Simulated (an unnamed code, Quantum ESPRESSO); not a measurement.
# Li2O (Fm-3m): third-order response

Wanted: vibrational spectra of Li2O (Fm-3m) from linear and non-linear response.

Program: Quantum ESPRESSO 8.0 development, patched. Level of theory: DFT LDA, scalar-relativistic, plane waves, PseudoDojo norm-conserving pseudopotentials. Results are calculated unless marked as measured.

## Step 1: Set-up

The structure is trigonal, space group R-3m (No. 166). Conventional cell: a = 3.624 Å, b = 3.624 Å, c = 7.970 Å, α = 90.00°, β = 90.00°, γ = 120.00°. Nearest to Li lie 4 O at 1.99 to 2.20 Å. Nearest to O lie 8 Li at 1.99 to 2.20 Å. Farther neighbours and most contacts between anions are not listed.

## Step 2: A probe with smearing

A cheap run with smearing and empty bands tells whether the crystal has a gap, which decides between fixed occupations and smearing later on.

probe.in

```
 &control
    calculation='scf',
    prefix='x',
    outdir='./tmp',
    pseudo_dir='./pseudo',
    tprnfor=.true.,
    tstress=.true.,
    verbosity='high',
 /
 &system
    ibrav=0,
    nat=3,
    ntyp=2,
    ecutwfc=84.0,
    occupations='smearing',
    smearing='gaussian',
    degauss=0.01,
 /
 &electrons
    conv_thr=1.0d-07,
    mixing_beta=0.7,
    electron_maxstep=100,
 /
ATOMIC_SPECIES
 Li      6.9400  Li.upf
 O      15.9990  O.upf
CELL_PARAMETERS angstrom
     1.812000000    1.046158690    2.656666670
    -1.812000000    1.046158690    2.656666670
     0.000000000   -2.092317380    2.656666670
ATOMIC_POSITIONS crystal
 Li     0.250000000   0.250000000   0.250000000
 Li     0.750000000   0.750000000   0.750000000
 O      0.000000000   0.000000000   0.000000000
K_POINTS automatic
 6 6 6 0 0 0
```

Launch:

```bash
$ OMP_NUM_THREADS=1 mpirun -n 16 pw.x -nk 16 -in probe.in > probe.out
```

The log of the run:

```text
[banners, grids, parts of the stress and lines that vanish by symmetry left out]
Program PWSCF v.8.0dev
     Message from routine setup:
     using ibrav=0 with symmetry is DISCOURAGED, use correct ibrav instead
[...]
kinetic-energy cutoff     =      84.0000  Ry
     charge density cutoff     =     336.0000  Ry
     scf convergence threshold =      1.0E-07
[...]
Exchange-correlation= SLA-PW-NOGX-NOGC
                           (   1   4   0   0   0   0   0)
[...]
12 Sym. Ops., with inversion, found
[...]
(     0          1          0      )
                  (     0          0          1      )
[...]
(  0.0000000  1.0000000  0.0000000 )
                  (  0.0000000  0.0000000  1.0000000 )
[...]
(    -1          0          0      )
                  (     0          0         -1      )
[...]
(     0          1          0      )
                  (     1          0          0      )
[...]
( -0.8660254 -0.5000000  0.0000000 )
                  (  0.0000000  0.0000000  1.0000000 )
[...]
number of k points=    32  Gaussian smearing, width (Ry)=  0.0100
[...]
End of self-consistent calculation
[...]
the Fermi energy is     4.4585 ev
!    total energy              =     -61.71762170 Ry
[...]
convergence has been achieved in   7 iterations
[...]
atom    1 type  1   force =     0.00000000    0.00000000   -0.00647264
     atom    2 type  1   force =    -0.00000000    0.00000000    0.00647264
     atom    3 type  2   force =    -0.00000000   -0.00000000    0.00000000
[...]
Total force =     0.009154     Total SCF correction =     0.000018
[...]
total   stress  (Ry/bohr**3)                   (kbar)     P=     -148.07
[...]
XML data file, charge density, pseudopotentials, collected wavefunctions

   JOB DONE.
```

Wall time 2.5 s (16 MPI ranks of Intel Xeon 6975P-C (Granite Rapids), shared host); 34 s of CPU time.

Read from the output:

| Item | Value |
| --- | --- |
| volume per atom | 10.07 Å³ |
| pressure | -14.81 GPa |
| gap on the k-mesh | 3.685 eV |

A gap of 3.7 eV opens on this mesh, so the crystal is taken as an insulator; the start stands at -15 GPa.

## Step 3: Relaxing the cell and atoms

The harmonic expansion starts where the forces on the atoms vanish, and stress shifts the frequencies, so cell and atoms are relaxed with tight thresholds.

relax.in

```
 &control
    calculation='vc-relax',
    prefix='x',
    outdir='./tmp',
    pseudo_dir='./pseudo',
    tprnfor=.true.,
    tstress=.true.,
    forc_conv_thr=2.0d-05,
    etot_conv_thr=1.0d-07,
    nstep=40,
 /
 &system
    ibrav=0,
    nat=3,
    ntyp=2,
    ecutwfc=84.0,
    occupations='fixed',
    nbnd=8,
 /
 &electrons
    conv_thr=1.0d-11,
    mixing_beta=0.7,
    electron_maxstep=100,
 /
 &ions
 /
 &cell
    press_conv_thr=0.2,
 /
ATOMIC_SPECIES
 Li      6.9400  Li.upf
 O      15.9990  O.upf
CELL_PARAMETERS angstrom
     1.812000000    1.046158690    2.656666670
    -1.812000000    1.046158690    2.656666670
     0.000000000   -2.092317380    2.656666670
ATOMIC_POSITIONS crystal
 Li     0.250000000   0.250000000   0.250000000
 Li     0.750000000   0.750000000   0.750000000
 O      0.000000000   0.000000000   0.000000000
K_POINTS automatic
 9 9 9 0 0 0
```

Launch:

```bash
$ OMP_NUM_THREADS=1 mpirun -n 16 pw.x -nk 16 -in relax.in > relax.out
```

The log of the run:

```text
[banners, grids, parts of the stress and lines that vanish by symmetry left out]
[banner, memory and clock lines left out]
Program PWSCF v.8.0dev

[...]
kinetic-energy cutoff     =      84.0000  Ry
     charge density cutoff     =     336.0000  Ry
     scf convergence threshold =      1.0E-11
[...]
energy convergence thresh.=      1.0E-07
     force convergence thresh. =      2.0E-05
     press convergence thresh. =      2.0E-01
     Exchange-correlation= SLA-PW-NOGX-NOGC
                           (   1   4   0   0   0   0   0)
[...]
12 Sym. Ops., with inversion, found
[...]
number of k points=    85
[...]
End of self-consistent calculation
[...]
highest occupied, lowest unoccupied level (ev):     1.3246    5.0106
!    total energy              =     -61.71762512 Ry
[...]
convergence has been achieved in  12 iterations
[...]
atom    1 type  1   force =     0.00000000    0.00000000   -0.00646616
     atom    2 type  1   force =     0.00000000    0.00000000    0.00646616
     atom    3 type  2   force =    -0.00000000    0.00000000   -0.00000000
     Total force =     0.009145     Total SCF correction =     0.000000
[...]
total   stress  (Ry/bohr**3)                   (kbar)     P=     -147.66
[...]
number of bfgs steps    =   0
[...]
CELL_PARAMETERS (angstrom)
[...]
ATOMIC_POSITIONS (crystal)
Li               0.2495706719        0.2495706719        0.2495706719
Li               0.7504293281        0.7504293281        0.7504293281
O               -0.0000000000        0.0000000000       -0.0000000000
[...]
New effective cutoffs (rho, wfc):  354.98   88.92
[...]
c_bands: 1 eigenvalues not converged on the other pools
[...]
End of self-consistent calculation
[...]
highest occupied, lowest unoccupied level (ev):     1.7409    5.8979
!    total energy              =     -61.73212859 Ry
[...]
convergence has been achieved in   8 iterations
[...]
atom    1 type  1   force =     0.00000000   -0.00000000   -0.00254709
     atom    2 type  1   force =     0.00000000    0.00000000    0.00254709
     atom    3 type  2   force =     0.00000000    0.00000000    0.00000000
     Total force =     0.003602     Total SCF correction =     0.000000
[...]
total   stress  (Ry/bohr**3)                   (kbar)     P=     -124.33
[...]
number of bfgs steps    =   1
[...]
WARNING: bfgs curvature condition failed, Theta= 0.986
[...]
CELL_PARAMETERS (angstrom)
[...]
ATOMIC_POSITIONS (crystal)
Li               0.2492651791        0.2492651791        0.2492651791
[...]
New effective cutoffs (rho, wfc):  387.41   97.16
[...]
End of self-consistent calculation
[...]
highest occupied, lowest unoccupied level (ev):     2.4187    7.2287
!    total energy              =     -61.74711093 Ry
[...]
convergence has been achieved in   9 iterations
[...]
atom    1 type  1   force =    -0.00000000    0.00000000    0.00251824
     atom    2 type  1   force =     0.00000000    0.00000000   -0.00251824
     atom    3 type  2   force =     0.00000000    0.00000000    0.00000000
     Total force =     0.003561     Total SCF correction =     0.000000
[...]
total   stress  (Ry/bohr**3)                   (kbar)     P=      -70.92
[...]
number of bfgs steps    =   2
[...]
Total force =     0.000658     Total SCF correction =     0.000001
[...]
total   stress  (Ry/bohr**3)                   (kbar)     P=        0.18
[...]
number of bfgs steps    =   8
[...]
highest occupied, lowest unoccupied level (ev):     3.0217    8.1188
!    total energy              =     -61.75408159 Ry
[...]
convergence has been achieved in   4 iterations
[...]
Total force =     0.000533     Total SCF correction =     0.000000
[...]
total   stress  (Ry/bohr**3)                   (kbar)     P=       -0.13
[...]
number of bfgs steps    =   9
[...]
highest occupied, lowest unoccupied level (ev):     3.0182    8.1171
!    total energy              =     -61.75408222 Ry
[...]
convergence has been achieved in   5 iterations
[...]
Total force =     0.000241     Total SCF correction =     0.000000
[...]
total   stress  (Ry/bohr**3)                   (kbar)     P=       -0.30
[...]
number of bfgs steps    =  10
[...]
New effective cutoffs (rho, wfc):  434.08  109.31
[...]
highest occupied, lowest unoccupied level (ev):     3.0183    8.1185
!    total energy              =     -61.75408243 Ry
[...]
convergence has been achieved in   5 iterations
[...]
atom    2 type  1   force =     0.00000000    0.00000000    0.00002646
     atom    3 type  2   force =    -0.00000000    0.00000000    0.00000000
     Total force =     0.000037     Total SCF correction =     0.000000
[...]
total   stress  (Ry/bohr**3)                   (kbar)     P=       -0.16
[...]
number of bfgs steps    =  11
[...]
CELL_PARAMETERS (angstrom)
[...]
ATOMIC_POSITIONS (crystal)
[...]
New effective cutoffs (rho, wfc):  434.09  109.31
[...]
End of self-consistent calculation
[...]
highest occupied, lowest unoccupied level (ev):     3.0193    8.1198
!    total energy              =     -61.75408246 Ry
[...]
convergence has been achieved in   5 iterations
[...]
atom    1 type  1   force =     0.00000000   -0.00000000    0.00000343
     atom    2 type  1   force =     0.00000000    0.00000000   -0.00000343
     atom    3 type  2   force =    -0.00000000    0.00000000    0.00000000
     Total force =     0.000005     Total SCF correction =     0.000000
[...]
total   stress  (Ry/bohr**3)                   (kbar)     P=       -0.03
[...]
bfgs converged in  13 scf cycles and  12 bfgs steps
[...]
End of BFGS Geometry Optimization
     Final enthalpy           =     -61.7540824603 Ry
     File ./tmp/x.bfgs deleted, as requested
[...]
CELL_PARAMETERS (angstrom)
[...]
ATOMIC_POSITIONS (crystal)
[...]
Li               0.7500015370        0.7500015370        0.7500015370
O                0.0000000000       -0.0000000000       -0.0000000000
[...]
Final scf calculation at the relaxed structure.
[...]
kinetic-energy cutoff     =      84.0000  Ry
     charge density cutoff     =     336.0000  Ry
     scf convergence threshold =      1.3E-13
[...]
press convergence thresh. =      2.0E-01
     Exchange-correlation= SLA-PW-NOGX-NOGC
                           (   1   4   0   0   0   0   0)
[...]
12 Sym. Ops., with inversion, found
[...]
number of k points=    85
[...]
End of self-consistent calculation
[...]
highest occupied, lowest unoccupied level (ev):     3.0193    8.1198
!    total energy              =     -61.75405771 Ry
[...]
convergence has been achieved in  13 iterations
[...]
atom    1 type  1   force =     0.00000000    0.00000000    0.00000346
     atom    2 type  1   force =     0.00000000    0.00000000   -0.00000346
     atom    3 type  2   force =     0.00000000   -0.00000000    0.00000000
     Total force =     0.000005     Total SCF correction =     0.000000
[...]
total   stress  (Ry/bohr**3)                   (kbar)     P=       -0.34
[...]
XML data file, charge density, pseudopotentials, collected wavefunctions
```

Elapsed: 26 s, on 16 MPI ranks; 6.8 min of CPU time.

Step by step:

```tsv
step	energy less that of the first step (eV)	largest force (eV/Å)	pressure (GPa)	volume (Å³)
1	0.0000	0.1663	-14.77	30.22
2	-0.1973	0.0655	-12.43	28.00
3	-0.4012	0.0647	-7.09	25.03
4	-0.4642	0.1115	6.42	21.35
5	-0.4862	0.0779	0.17	22.65
6	-0.4907	0.0493	0.32	22.59
7	-0.4945	0.0153	0.27	22.59
8	-0.4960	0.0119	0.11	22.62
9	-0.4960	0.0120	0.02	22.64
10	-0.4960	0.0097	-0.01	22.65
11	-0.4960	0.0044	-0.03	22.65
12	-0.4960	0.0007	-0.02	22.65
13	-0.4960	0.0001	0.00	22.65
14	-0.4957	0.0001	-0.03	22.65
```

```tsv
cell as run	before	after	change
a (Å)	3.382	3.176	-6.1 %
b (Å)	3.382	3.176	-6.1 %
c (Å)	3.382	3.176	-6.1 %
α (°)	64.80	60.00	-7.4 %
β (°)	64.80	60.00	-7.4 %
γ (°)	64.80	60.00	-7.4 %
volume (Å³/atom)	10.07	7.55	-25.1 %
```

Final coordinates:

```cif
data_structure
_symmetry_space_group_name_H-M 'P 1'
_symmetry_Int_Tables_number 1
_cell_length_a 3.1757
_cell_length_b 3.1757
_cell_length_c 3.1757
_cell_angle_alpha 60.000
_cell_angle_beta 60.000
_cell_angle_gamma 60.000
_cell_volume 22.65
loop_
_atom_site_label
_atom_site_type_symbol
_atom_site_fract_x
_atom_site_fract_y
_atom_site_fract_z
_atom_site_occupancy
Li1 Li 0.25000 0.25000 0.25000 1
Li2 Li 0.75000 0.75000 0.75000 1
O3 O 0.00000 0.00000 0.00000 1
```

The last row of the table of steps is pw.x's closing run on a basis chosen anew for the final cell, so its energy can jump.

Read from the output:

* volume per atom: 7.549 Å³
* pressure: -0.03333 GPa
* gap on the k-mesh: 5.101 eV

The volume changes by -25.1 % from the cell with which this run began.

## Step 4: Ground state

The response is built on this ground state, so it is converged far tighter than an energy would need. With a gap, occupations are fixed, which also allows the response to an electric field.

scf.in

```
 &control
    calculation='scf',
    prefix='x',
    outdir='./tmp',
    pseudo_dir='./pseudo',
    tprnfor=.true.,
    tstress=.true.,
 /
 &system
    ibrav=0,
    nat=3,
    ntyp=2,
    ecutwfc=84.0,
    occupations='fixed',
    nbnd=8,
 /
 &electrons
    conv_thr=1.0d-12,
    mixing_beta=0.7,
    electron_maxstep=100,
 /
ATOMIC_SPECIES
 Li      6.9400  Li.upf
 O      15.9990  O.upf
CELL_PARAMETERS angstrom
     1.587852216    0.916746905    2.592951811
    -1.587852216    0.916746905    2.592951811
     0.000000000   -1.833493809    2.592951811
ATOMIC_POSITIONS crystal
 Li     0.250000000   0.250000000   0.250000000
 Li     0.750000000   0.750000000   0.750000000
 O      0.000000000   0.000000000   0.000000000
K_POINTS automatic
 12 12 12 0 0 0
```

Launch:

```bash
$ OMP_NUM_THREADS=1 mpirun -n 16 pw.x -nk 16 -in scf.in > scf.out
```

The log of the run:

```text
[banners, grids, parts of the stress and lines that vanish by symmetry left out]
[banner, memory and clock lines left out]
Program PWSCF v.8.0dev

[...]
kinetic-energy cutoff     =      84.0000  Ry
     charge density cutoff     =     336.0000  Ry
     scf convergence threshold =      1.0E-12
[...]
Exchange-correlation= SLA-PW-NOGX-NOGC
                           (   1   4   0   0   0   0   0)
[...]
12 Sym. Ops., with inversion, found
[...]
number of k points=   189
[...]
End of self-consistent calculation
[...]
highest occupied, lowest unoccupied level (ev):     3.0193    8.0032
!    total energy              =     -61.75405766 Ry
[...]
convergence has been achieved in  13 iterations
[...]
atom    1 type  1   force =     0.00000000    0.00000000    0.00000000
     atom    2 type  1   force =    -0.00000000   -0.00000000   -0.00000000
     atom    3 type  2   force =     0.00000000   -0.00000000   -0.00000000
     Total force =     0.000000     Total SCF correction =     0.000000
[...]
total   stress  (Ry/bohr**3)                   (kbar)     P=       -0.33
[...]
XML data file, charge density, pseudopotentials, collected wavefunctions
```

It took 5.5 s on 16 MPI ranks.

This step gave:

```
pressure          : -0.033 GPa
gap on the k-mesh : 4.984 eV
```

The cell stands at -0.033 GPa, close enough for phonons.

[end of part 1 of 3]

[Host names and launcher messages were left out of these logs when they were recorded.]

[Logs are printed without paths, hosts, clocks, repeated set-up lines and the standing remarks that a program may print on its own settings, such as how far it seeks lower states.]

[Hosts, paths, dates, database ids (printed as entryN), source tags and the programs' standing remarks are cut or masked in the printed files.]
